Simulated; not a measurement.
## MoS2 (P6_3/mmc): mode 6 B1g against volume, fitted and tested on a withheld row

The database entry behind the starting cell differs from later determinations by our own check (about 0.3 % long), so it need not match the best structure at ambient conditions.

System: MoS2 (P6_3/mmc), 4 S and 2 Mo in the cell. From the study “Phonons of MoS2 (P6_3/mmc) against volume”.

Method: DFT PBEsol+D3(BJ), scalar-relativistic, plane waves, PAW; PAW set soft_1. Settings shared by all rows: cutoff 420 eV. The gap on the mesh falls to 0.09 eV within the series; members under 0.15 eV ran without the field response. These are harmonic frequencies at zero temperature: anharmonic shifts, linewidths and thermal expansion are left out. The PAW files were made for PBE; the program adapts parts of them to the functional of the run, but their partial waves stay those of PBE, an approximation that was not tested in this session. Only the zone centre was solved, so an instability at another wavevector cannot show here.

Without the LO-TO term; each mode is tracked from rest by its pattern, and modes that stay within 0.3 cm⁻¹ of each other stand once; shape and atoms are relaxed in each cell where symmetry leaves them free.

The table, with one value held back:

```tsv
volume (Å³/atom)	mode 6 B1g (cm⁻¹)
14.703	129.13
15.03	119.09
15.357	108.98
15.684	98.82
16.01	88.60
16.174	83.54
16.337	78.39
16.664	68.21
16.991	?
17.317	47.86
```

**Question.** Fit the rows given and predict the mode 6 B1g at volume = 16.991 Å³/atom.

**Law.** A mode obeys ln ω = const − γ ln V where its Grüneisen parameter γ is constant; over this range γ drifts, so a cubic in u = ln(V/16.174) is fitted. In symbols, ln ω = c0 + c1 u + c2 u² + c3 u³, with mode 6 B1g in cm⁻¹.

**Fit.** Least squares on 9 rows gives c0 = 4.4261, c1 = -6.1261, c2 = -24.1299 and c3 = -82.096.

```tsv
volume (Å³/atom)	ln ω	computed	fit	computed − fit
14.703	4.8608	129.13	129.286	-0.156
15.03	4.7799	119.09	118.872	0.218
15.357	4.6912	108.98	108.879	0.101
15.684	4.5933	98.82	98.901	-0.081
16.01	4.4841	88.60	88.776	-0.176
16.174	4.4253	83.54	83.605	-0.065
16.337	4.3617	78.39	78.426	-0.036
16.664	4.2226	68.21	68.005	0.205
17.317	3.8683	47.86	47.901	-0.041
```

At u = 0 the slope gives γ = −c1 = 6.13, and γ changes by −2 c2 = 48.3 per unit of ln V.

**Prediction.** At volume = 16.991 Å³/atom, the fit gives ln ω = 4.0558, so the law predicts 57.731 cm⁻¹. The computed value is 58.03 cm⁻¹, 0.299 above the prediction (0.5 % of it). The row lies between fitted rows, so this is an interpolation.

Wall times in the study that this comes from, which may hold more runs than are used here (PBEsol+D3(BJ), MoS2, 6 atoms, cutoff 420 eV), all on 8 threads of Arm Neoverse V2, shared host:

| run | k-mesh | runs | wall time |
| --- | --- | --- | --- |
| cell relaxation | 12×12×4 | 1 | 9.1 s |
| cell relaxation | 15×15×4 | 11 | 4.2 to 11 s each |
| DFPT phonons and Raman tensors | 15×15×4 | 1 | 7 min |
| DFPT phonons | 15×15×4 | 9 | 38 s to 1.9 min each |

[Logs are printed without paths, hosts, clocks, repeated set-up lines and the standing remarks that a program may print on its own settings, such as how far it seeks lower states.]

[Hosts, paths, dates, database ids (printed as entryN), source tags and the programs' standing remarks are cut or masked in the printed files.]
